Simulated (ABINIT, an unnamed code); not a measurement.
# Lattice dynamics of NbC (Niobocarbide) in two programs, part 3 of 4

Aim: the phonon dispersion of NbC (Niobocarbide), checked by a second program.

ABINIT 10.8.3; DFT PBE, scalar-relativistic, plane waves, PseudoDojo norm-conserving pseudopotentials.

So far. Step 4 (Ground state): The cell stands at -0.75 GPa: the relaxation ran with a smoothed and higher cutoff, and the difference is a stress of the finite basis. Step 5 (Linear response at Γ): The acoustic modes at Γ come out as far as 6.5 cm⁻¹ from zero, where they should vanish, a small numerical error. The relaxed cell has a = 4.486 Å (conventional setting).

**7. Dispersion**

anaddb transforms the dynamical matrices to force constants and back along the path; points of the mesh come back as solved, but for the sum rule and, in polar crystals, the LO-TO term at Γ; the rest is interpolation.

Contents of anaddb.abi:

```
ddb_filepath "all_DDB"
output_file "anaddb.abo"
outdata_prefix "anaddb"
ifcflag 1
ngqpt 2 2 2
nqshft 1
q1shft 0.0 0.0 0.0
asr 1
chneut 0
dipdip 0
dipquad 0
quadquad 0
enunit 0
eivec 0
nph1l 62
qph1l 
    0.0 0.0 0.0 1.0
    0.05 0.0 0.05 1.0
    0.1 0.0 0.1 1.0
    0.15 0.0 0.15 1.0
    0.2 0.0 0.2 1.0
    0.25 0.0 0.25 1.0
    0.3 0.0 0.3 1.0
    0.35 0.0 0.35 1.0
    0.4 0.0 0.4 1.0
    0.45 0.0 0.45 1.0
    0.5 0.0 0.5 1.0
    0.5125 0.025 0.5125 1.0
    0.525 0.05 0.525 1.0
    0.5375 0.075 0.5375 1.0
    0.55 0.1 0.55 1.0
    0.5625 0.125 0.5625 1.0
    0.575 0.15 0.575 1.0
    0.5875 0.175 0.5875 1.0
    0.6 0.2 0.6 1.0
    0.6125 0.225 0.6125 1.0
    0.625 0.25 0.625 1.0
    0.375 0.375 0.75 1.0
    0.3375 0.3375 0.675 1.0
    0.3 0.3 0.6 1.0
    0.2625 0.2625 0.525 1.0
    0.225 0.225 0.45 1.0
    0.1875 0.1875 0.375 1.0
    0.15 0.15 0.3 1.0
    0.1125 0.1125 0.225 1.0
    0.075 0.075 0.15 1.0
    0.0375 0.0375 0.075 1.0
    0.0 0.0 0.0 1.0
    0.05 0.05 0.05 1.0
    0.1 0.1 0.1 1.0
    0.15 0.15 0.15 1.0
    0.2 0.2 0.2 1.0
    0.25 0.25 0.25 1.0
    0.3 0.3 0.3 1.0
    0.35 0.35 0.35 1.0
    0.4 0.4 0.4 1.0
    0.45 0.45 0.45 1.0
    0.5 0.5 0.5 1.0
    0.5 0.475 0.525 1.0
    0.5 0.45 0.55 1.0
    0.5 0.425 0.575 1.0
    0.5 0.4 0.6 1.0
    0.5 0.375 0.625 1.0
    0.5 0.35 0.65 1.0
    0.5 0.325 0.675 1.0
    0.5 0.3 0.7 1.0
    0.5 0.275 0.725 1.0
    0.5 0.25 0.75 1.0
    0.5 0.225 0.725 1.0
    0.5 0.2 0.7 1.0
    0.5 0.175 0.675 1.0
    0.5 0.15 0.65 1.0
    0.5 0.125 0.625 1.0
    0.5 0.1 0.6 1.0
    0.5 0.075 0.575 1.0
    0.5 0.05 0.55 1.0
    0.5 0.025 0.525 1.0
    0.5 0.0 0.5 1.0
```

Contents of mrgddb.in:

```
all_DDB
merged
3
dfpt_gammao_DDB
dfpt_qo_DS1_DDB
dfpt_qo_DS2_DDB
```

Launch:

```sh
$ mrgddb < mrgddb.in > mrgddb.log
$ OMP_NUM_THREADS=1 anaddb anaddb.abi > anaddb.log
```

anaddb.abo, the main output file:

```text
[banners, grids, parts of the stress and lines that vanish by symmetry left out]
-outvars_anaddb: echo values of input variables ----------------------

 Flags :
[...]
Phonon wavevector (reduced coordinates) :  0.00000  0.00000  0.00000
 Phonon energies in Hartree :
[...]
Phonon frequencies in cm-1    :
-  0.000000E+00  0.000000E+00  0.000000E+00  5.179691E+02  5.179691E+02
-  5.179691E+02
[...]
Phonon wavevector (reduced coordinates) :  0.05000  0.00000  0.05000
 Phonon energies in Hartree :
[...]
Phonon frequencies in cm-1    :
-  2.493089E+01  2.493089E+01  4.253694E+01  5.203036E+02  5.203036E+02
-  5.206095E+02
[...]
Phonon wavevector (reduced coordinates) :  0.10000  0.00000  0.10000
 Phonon energies in Hartree :
[...]
Phonon frequencies in cm-1    :
-  4.912898E+01  4.912898E+01  8.196013E+01  5.266067E+02  5.266067E+02
-  5.280987E+02
[...]
Phonon wavevector (reduced coordinates) :  0.15000  0.00000  0.15000
 Phonon energies in Hartree :
[...]
Phonon frequencies in cm-1    :
-  7.279691E+01  7.279691E+01  1.164808E+02  5.349514E+02  5.349514E+02
-  5.390643E+02
[...]
Phonon wavevector (reduced coordinates) :  0.20000  0.00000  0.20000
 Phonon energies in Hartree :
[...]
Phonon frequencies in cm-1    :
-  9.681880E+01  9.681880E+01  1.460065E+02  5.427699E+02  5.427699E+02
-  5.512894E+02
  Phonon wavevector (reduced coordinates) :  0.25000  0.00000  0.25000
 Phonon energies in Hartree :
[...]
Phonon frequencies in cm-1    :
-  1.216024E+02  1.216024E+02  1.713487E+02  5.477671E+02  5.477671E+02
-  5.623613E+02
  Phonon wavevector (reduced coordinates) :  0.30000  0.00000  0.30000
 Phonon energies in Hartree :
[...]
Phonon frequencies in cm-1    :
-  1.463050E+02  1.463050E+02  1.930825E+02  5.487669E+02  5.487669E+02
-  5.705734E+02
  Phonon wavevector (reduced coordinates) :  0.35000  0.00000  0.35000
 Phonon energies in Hartree :
[...]
Phonon frequencies in cm-1    :
-  1.690085E+02  1.690085E+02  2.110232E+02  5.461176E+02  5.461176E+02
-  5.754486E+02
  Phonon wavevector (reduced coordinates) :  0.40000  0.00000  0.40000
 Phonon energies in Hartree :
[...]
Phonon frequencies in cm-1    :
-  1.873895E+02  1.873895E+02  2.244812E+02  5.415248E+02  5.415248E+02
-  5.776193E+02
  Phonon wavevector (reduced coordinates) :  0.45000  0.00000  0.45000
 Phonon energies in Hartree :
[...]
Phonon frequencies in cm-1    :
-  1.993628E+02  1.993628E+02  2.327890E+02  5.373701E+02  5.373701E+02
-  5.782426E+02
  Phonon wavevector (reduced coordinates) :  0.50000  0.00000  0.50000
 Phonon energies in Hartree :
[...]
Phonon frequencies in cm-1    :
-  2.035188E+02  2.035188E+02  2.355888E+02  5.357137E+02  5.357137E+02
-  5.783220E+02
  Phonon wavevector (reduced coordinates) :  0.51250  0.02500  0.51250
 Phonon energies in Hartree :
[...]
Phonon frequencies in cm-1    :
-  2.033327E+02  2.034923E+02  2.352559E+02  5.358850E+02  5.361783E+02
-  5.784689E+02
  Phonon wavevector (reduced coordinates) :  0.52500  0.05000  0.52500
 Phonon energies in Hartree :
[...]
Phonon frequencies in cm-1    :
-  2.027739E+02  2.034071E+02  2.342602E+02  5.363941E+02  5.375593E+02
-  5.789039E+02
  Phonon wavevector (reduced coordinates) :  0.53750  0.07500  0.53750
 Phonon energies in Hartree :
[...]
Phonon frequencies in cm-1    :
-  2.018414E+02  2.032465E+02  2.326107E+02  5.372274E+02  5.398180E+02
-  5.796094E+02
[...]
Phonon wavevector (reduced coordinates) :  0.50000  0.47500  0.52500
 Phonon energies in Hartree :
[...]
Phonon frequencies in cm-1    :
-  1.082369E+02  1.087397E+02  1.598962E+02  5.791165E+02  5.798954E+02
-  6.426261E+02
  Phonon wavevector (reduced coordinates) :  0.50000  0.45000  0.55000
 Phonon energies in Hartree :
[...]
Phonon frequencies in cm-1    :
-  1.160426E+02  1.178270E+02  1.636498E+02  5.768505E+02  5.798735E+02
-  6.386386E+02
  Phonon wavevector (reduced coordinates) :  0.50000  0.42500  0.57500
 Phonon energies in Hartree :
[...]
Phonon frequencies in cm-1    :
-  1.273171E+02  1.306893E+02  1.692692E+02  5.733798E+02  5.798427E+02
-  6.323165E+02
  Phonon wavevector (reduced coordinates) :  0.50000  0.40000  0.60000
 Phonon energies in Hartree :
[...]
Phonon frequencies in cm-1    :
-  1.403694E+02  1.452189E+02  1.759723E+02  5.691327E+02  5.798095E+02
-  6.241319E+02
  Phonon wavevector (reduced coordinates) :  0.50000  0.37500  0.62500
 Phonon energies in Hartree :
[...]
Phonon frequencies in cm-1    :
-  1.537587E+02  1.597039E+02  1.829141E+02  5.646440E+02  5.797803E+02
-  6.147182E+02
  Phonon wavevector (reduced coordinates) :  0.50000  0.35000  0.65000
 Phonon energies in Hartree :
[...]
Phonon frequencies in cm-1    :
-  1.663879E+02  1.728898E+02  1.892997E+02  5.604851E+02  5.797593E+02
-  6.048451E+02
[...]
Phonon wavevector (reduced coordinates) :  0.50000  0.02500  0.52500
 Phonon energies in Hartree :
[...]
Phonon frequencies in cm-1    :
-  2.032374E+02  2.033784E+02  2.349260E+02  5.361434E+02  5.365500E+02
-  5.786127E+02
  Phonon wavevector (reduced coordinates) :  0.50000  0.00000  0.50000
 Phonon energies in Hartree :
[...]
Phonon frequencies in cm-1    :
-  2.035188E+02  2.035188E+02  2.355888E+02  5.357137E+02  5.357137E+02
-  5.783220E+02
-
```

Read from the output:

```
lowest frequency on the path : 0 cm⁻¹
```

Anaddb. The phonon branches at the labelled points (cm⁻¹):

```csv
point,branch 1,branch 2,branch 3,branch 4,branch 5,branch 6
Γ,0,0,0,518,518,518
halfway,122,122,171,548,548,562
X,204,204,236,536,536,578
halfway,199,203,227,540,547,582
U,185,198,205,549,572,589
jump to K,185,198,205,549,572,589
halfway,108,119,151,548,568,587
Γ,0,0,0,518,518,518
halfway,93,93,130,547,547,581
L,105,105,159,580,580,644
halfway,154,160,183,565,580,615
W,196,199,199,554,580,580
halfway,198,200,221,545,554,583
X,204,204,236,536,536,578
```

The phonon branches as a text plot (rows in cm⁻¹):

```
    631 |                                     ********
    604 |                  *****             *        ***
    577 |       ************ *****          * *******************
    550 |   ********* **************      ****         *********
    523 |****        **           *********                     *
    496 |
    470 |
    443 |
    416 |
    389 |
    362 |
    335 |
    309 |
    282 |
    255 |
    228 |         *******                                    ****
    201 |       **  ********                           **********
    174 |      * ***      ******                   ******
    148 |    ** *           *** *            ******  **
    121 |   *  *               *****       **     ***
     94 |  * **                  ***      ********
     67 |   *                     ***    **
     40 | **                        **  **
     13 |**                          ****
         Γ           X  U|K            Γ         L        W     X
```

All branches are real along the path.

**8. Sums over the zone**

Sums over the zone need many more wavevectors than were solved, so the interpolation is sampled on a dense mesh.

Contents of anaddb.abi:

```
ddb_filepath "all_DDB"
output_file "anaddb.abo"
outdata_prefix "anaddb"
ifcflag 1
ngqpt 2 2 2
nqshft 1
q1shft 0.0 0.0 0.0
asr 1
chneut 0
dipdip 0
dipquad 0
quadquad 0
prtdos 2
ng2qpt 17 17 17
dosdeltae 4.5563e-06
ntemper 11
temperinc 100.0
tempermin 0.0
```

Launch:

```sh
$ OMP_NUM_THREADS=1 anaddb anaddb.abi > anaddb.log
```

anaddb.abo, the main output file:

```text
-outvars_anaddb: echo values of input variables ----------------------

 Flags :
     ifcflag         1
 Miscellaneous information :
         asr         1
      chneut         0
 Interatomic Force Constants Inputs :
      dipdip         0
     dipquad         0
    quadquad         0
      ifcana         0
      ifcout         0
 Description of grid 1 :
        brav         1
       ngqpt         2         2         2
      nqshft         1
      q1shft
                     0.00000000E+00  0.00000000E+00  0.00000000E+00
 Phonon DOS information :
   dosdeltae  4.55630000E-06
    dossmear  4.55633525E-06
 Description of grid 2 (Fourier interp. or BZ sampling):
      ng2qpt        17        17        17
      ngrids         4
      q2shft         0.00000000E+00  0.00000000E+00  0.00000000E+00

================================================================================

 read the DDB information and perform some checks

  ==== Info on the Cryst% object ====
 Real(R)+Recip(G) space primitive vectors, cartesian coordinates (Bohr,Bohr^-1):
 R(1)=  0.0000000  4.2389231  4.2389231  G(1)= -0.1179545  0.1179545  0.1179545
 R(2)=  4.2389231  0.0000000  4.2389231  G(2)=  0.1179545 -0.1179545  0.1179545
 R(3)=  4.2389231  4.2389231  0.0000000  G(3)=  0.1179545  0.1179545 -0.1179545
 Unit cell volume ucvol=  1.5233392E+02 bohr^3
 Angles (23,13,12)=  6.00000000E+01  6.00000000E+01  6.00000000E+01 degrees
 Time-reversal symmetry is present
 Reduced atomic positions [iatom, xred, symbol]:
    1)    0.0000000  0.0000000  0.0000000  Nb
    2)    0.5000000  0.5000000  0.5000000   C

 DDB file with 3 blocks has been read.

================================================================================

 Calculation of the interatomic forces

       Homogeneous q point set in the B.Z.
 Grid q points  :        8
  1)   0.00000000E+00  0.00000000E+00  0.00000000E+00
  2)   5.00000000E-01  0.00000000E+00  0.00000000E+00
  3)   0.00000000E+00  5.00000000E-01  0.00000000E+00
  4)   5.00000000E-01  5.00000000E-01  0.00000000E+00
  5)   0.00000000E+00  0.00000000E+00  5.00000000E-01
  6)   5.00000000E-01  0.00000000E+00  5.00000000E-01
  7)   0.00000000E+00  5.00000000E-01  5.00000000E-01
  8)   5.00000000E-01  5.00000000E-01  5.00000000E-01

 The interatomic forces have been obtained

================================================================================

 Calculation of phonon density of states

 Average speed of sound partial sums:     0.1697683540E-02 (at units)
-                                   =           3.7140 [km/s]

 Debye frequency from partial sums:     0.1239010142E-02 (Ha)
-                                 =     0.8152295109E+01 (THz)
-Debye temperature from partial sums:     0.3912484584E+03 (K)

 Average speed of sound:     0.2147466500E-02 (at units)
-                      =           4.6980 [km/s]

 Debye frequency from DOS:     0.1567272528E-02 (Ha)
-                        =     0.1031215785E+02 (THz)
-Debye temperature from DOS:     0.4949055213E+03 (K)

-
```

Numbers from this step:

| Item | Value |
| --- | --- |
| share of modes beyond 3i cm⁻¹ on the dense interpolated mesh | 0 |

The phonon density of states has structure finer than the step of the table below, so its rows give means over 25 cm⁻¹, whole bins alone (the curve runs from -30 to 674 cm⁻¹). Peaks (cm⁻¹: height): 194.0: 0.0386, 558.0: 0.0669, 578.0: 0.0554.

Tetrahedra. The phonon density of states by wavenumber; means over each step:

```csv
wavenumber (cm⁻¹),phonon density of states (1/cm⁻¹/cell)
0,2.8e-6
25,2.0e-4
50,0.00112
75,0.00334
100,0.0101
125,0.0192
150,0.0244
175,0.0338
200,0.0243
225,0.00360
250,7.3e-6
275,0
300,0
325,0
350,0
375,0
400,0
425,0
450,0
475,0
500,0
525,0.00393
550,0.0444
575,0.0444
600,0.0206
625,0.00665
650,4.2e-4
```

(Continued in part 4 of 4.)

[Host names and launcher messages were left out of these logs when they were recorded.]

[Logs are printed without paths, hosts, clocks, repeated set-up lines and the standing remarks that a program may print on its own settings, such as how far it seeks lower states.]

[Hosts, paths, dates, database ids (printed as entryN), source tags and the programs' standing remarks are cut or masked in the printed files.]
